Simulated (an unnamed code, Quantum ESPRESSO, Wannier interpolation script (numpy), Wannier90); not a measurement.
# SnP: intrinsic spin Hall effect, part 2 of 2

Aim: the intrinsic spin Hall conductivity of SnP and its change with filling.

unnamed code; PBEsol, plane waves, spinors with spin–orbit coupling; Wannier interpolation.

So far. Step 2 (Self-consistent run): The run, held to time reversal, converged; its Fermi energy lies at 10.24 eV on this program's zero. Step 3 (The Wannier set): The run wrote the overlaps, projections and energies for the next step.

## (5) A variant

Level of this step: Wannier interpolation of PBEsol plane-wave DFT on spinors with spin-orbit coupling, PAW potentials; rigid bands, intrinsic parts (Wannier interpolation script (numpy)).

One choice of the model is changed to see whether the results hang on it: no averaging over the point group.

File berry.in:

```
seed = w
model = projections
fermi_energy = 10.24279
temperature = 300
threads = 2
electrons = 9
meshes = 32 32 32
outer_window = -3.17 22.20
frozen_window = -3.17 12.79
subspace_iterations = 15
spread_steps = 150
start = atomic
broadening = 0.1
symmetrise = false
reduce_mesh = false
bands_file = bands.tsv
path = 0 0 0  0.5 0 0.5  0.625 0.25 0.625  0.375 0.375 0.75  0 0 0  0.5 0.5 0.5
check_window = 1.5
```

The run is started by

```console
python berry.py berry.in
```

The program printed:

```text
Wannier interpolation of Berry-phase quantities

 bands 40, functions 16, k-points 64 (4 4 4), neighbours 8
 states in the outer window: 20 to 28; frozen: 10 to 14
 subspace: Omega_I = 23.2580 A^2 after 15 iterations; least singular value of the projections 2.99e-12; spread descent 123 steps; share on the trial orbitals 0.9891
 total spread 34.7655 A^2
   n      centre (A)                     spread (A^2)
   1    2.7789    2.7788    2.7793     1.5363
   2    2.7797    2.7799    2.7793     1.5363
   3    2.7793    2.7793    2.7794     2.7652
   4    2.7794    2.7794    2.7793     2.7652
   5    2.7798    2.7792    2.7797     2.7660
   6    2.7789    2.7795    2.7789     2.7661
[...]
sums are averaged over 1 operations of the point group (0 with time reversal)
 Fermi level of the model for 9 electrons at 300 K: 10.0888 eV (-154 meV from the typed one)

 bands on the path within 1.5 eV of the Fermi level: miss against the run's own, r.m.s. 68.8 meV, largest 197 meV (418 levels)
 model ready after 7 s

 anomalous Hall conductivity at the Fermi level (S/cm)
   mesh            T = 0: yz          zx          xy    |  T: yz          zx          xy       seconds   points summed
   32   32   32          0.0         0.0         0.0  |         0.0         0.0         0.0       6.6     32768
 mesh 32 32 32: spin Hall z:xy x:yz y:zx      89.9      89.5      89.3; orbital    -946.1    -943.2    -946.2; Nernst   0.000   0.000   0.000
 largest part removed by the averaging on the shifted mesh 32 32 32 (noise of model and mesh): ahc 0, shc 0, ohc 0

 at the Fermi level, T = 300 K: states below 9.002, density of states 0.686 /eV a cell
[...]
plasma energies xx yy zz (eV):    9.113    8.982    8.984
[...]
spin Hall conductivity ((hbar/e) S/cm); rows current, columns field
   x         0.0        0.1        0.1
            -0.1       -0.1       89.5
            -0.1      -89.3        0.1
   y         0.0        0.2      -89.5
            -0.2        0.0       -0.1
            89.3        0.1        0.0
   z         0.0       89.9        0.0
           -89.9        0.0        0.0
             0.0        0.0        0.0
 orbital (atom-centred) Hall conductivity ((hbar/e) S/cm); rows current, columns field
   x        -0.1       -1.2        1.8
             0.4        0.4     -943.2
            -1.5      947.7       -0.5
   y         0.6        0.6      943.4
            -0.6       -0.1        0.4
          -946.2       -0.7       -0.7
   z        -0.5     -946.1       -0.2
           944.3        0.6       -0.6
             0.4        1.1        1.4
 Berry curvature dipole D_ab:   0.0000  -0.0001  -0.0001   0.0000   0.0000   0.0000  -0.0001   0.0000   0.0000

[...]
done after 14 s
```

It took 14 s on 2 threads of Arm Neoverse V2, shared host; peak memory 0.12 GiB.

Numbers from this step:

```yaml
gauge_invariant_spread: 23.26 Å²
miss_along_the_path_near_the_fermi_energy_r_m_s: 0.06876 eV
miss_along_the_path_near_the_fermi_energy_largest: 0.1968 eV
total_spread: 34.77 Å²
```

The miss along the path goes from 69 to 69 meV r.m.s. That is beyond the limits, so its sums don't count.

## (6) Another try

One choice of the model is changed to see whether the results hang on it: a narrow outer window.

berry.in: that of step 5 with these lines changed.

```diff
@@ -6,4 +6,4 @@
 electrons = 9
-meshes = 32 32 32
-outer_window = -3.17 22.20
+meshes = 32 32 32  64 64 64
+reduce_mesh = true
 frozen_window = -3.17 12.79
@@ -13,4 +13,3 @@
 broadening = 0.1
-symmetrise = false
-reduce_mesh = false
+outer_window = -3.17 18.42
 bands_file = bands.tsv
```

The run is started by

```console
python berry.py berry.in
```

The program printed:

```text
Wannier interpolation of Berry-phase quantities

 bands 40, functions 16, k-points 64 (4 4 4), neighbours 8
 states in the outer window: 16 to 22; frozen: 10 to 14
 subspace: Omega_I = 27.7342 A^2 after 7 iterations; least singular value of the projections 2.97e-12; spread descent 122 steps; share on the trial orbitals 0.9868
 total spread 42.8713 A^2
   n      centre (A)                     spread (A^2)
   1    2.7792    2.7791    2.7794     1.6212
   2    2.7795    2.7796    2.7793     1.6212
   3    2.7786    2.7795    2.7792     3.6357
   4    2.7801    2.7792    2.7794     3.6354
   5    2.7796    2.7776    2.7813     3.6403
   6    2.7790    2.7811    2.7774     3.6410
[...]
sums are averaged over 96 operations of the point group (48 with time reversal)
 Fermi level of the model for 9 electrons at 300 K: 10.0793 eV (-163 meV from the typed one)

 bands on the path within 1.5 eV of the Fermi level: miss against the run's own, r.m.s. 69.3 meV, largest 170 meV (420 levels)
 model ready after 2 s

 anomalous Hall conductivity at the Fermi level (S/cm)
   mesh            T = 0: yz          zx          xy    |  T: yz          zx          xy       seconds   points summed
   32   32   32          0.0         0.0         0.0  |         0.0         0.0         0.0       6.6     32768
   64   64   64          0.0         0.0         0.0  |         0.0         0.0         0.0       2.0      9280
 mesh 32 32 32: spin Hall z:xy x:yz y:zx      88.8      88.8      88.8; orbital   -1032.6   -1032.6   -1032.6; Nernst   0.000   0.000   0.000
 mesh 64 64 64: spin Hall z:xy x:yz y:zx      88.3      88.3      88.3; orbital   -1031.1   -1031.1   -1031.1; Nernst   0.000   0.000   0.000
 largest part removed by the averaging on the shifted mesh 32 32 32 (noise of model and mesh): ahc 0, shc 0, ohc 6

 at the Fermi level, T = 300 K: states below 8.994, density of states 0.646 /eV a cell
[...]
plasma energies xx yy zz (eV):    8.988    8.988    8.988
[...]
spin Hall conductivity ((hbar/e) S/cm); rows current, columns field
   x         0.0        0.0        0.0
             0.0        0.0       88.3
             0.0      -88.3        0.0
   y         0.0        0.0      -88.3
             0.0        0.0        0.0
            88.3        0.0        0.0
   z         0.0       88.3        0.0
           -88.3        0.0        0.0
             0.0        0.0        0.0
 orbital (atom-centred) Hall conductivity ((hbar/e) S/cm); rows current, columns field
   x         0.0        0.0        0.0
             0.0        0.0    -1031.1
             0.0     1031.1        0.0
   y         0.0        0.0     1031.1
             0.0        0.0        0.0
         -1031.1        0.0        0.0
   z         0.0    -1031.1        0.0
          1031.1        0.0        0.0
             0.0        0.0        0.0
[...]
done after 11 s
```

Wall time 11 s (2 threads); peak memory 0.12 GiB.

This step gave:

| Quantity | Value |
| --- | --- |
| gauge-invariant spread | 27.73 Å² |
| miss along the path near the Fermi energy, r.m.s. | 0.06933 eV |
| miss along the path near the Fermi energy, largest | 0.1704 eV |
| total spread | 42.87 Å² |

The miss along the path goes from 69 to 69 meV r.m.s. That is beyond the limits, so its sums don't count.

## (7) Results

- Hall conductivities: none obtained

In words: No Hall value is taken from this chain: the model missed its limits, as told above.

[Logs and program files are shortened in this print: banners, set-up blocks, solver, clock and traceback lines can be left out without a mark of their own.]

[Logs are printed without paths, hosts, clocks, repeated set-up lines and the standing remarks that a program may print on its own settings, such as how far it seeks lower states.]

[Hosts, paths, dates, database ids (printed as entryN), source tags and the programs' standing remarks are cut or masked in the printed files.]

[Where a cell is said to come from a database of computed structures, the database is the Materials Project.]

[Lattice constants of own cells that a recipe calls measured were typed without a cited source.]

[This study's Quantum ESPRESSO runs used version 7.5.]
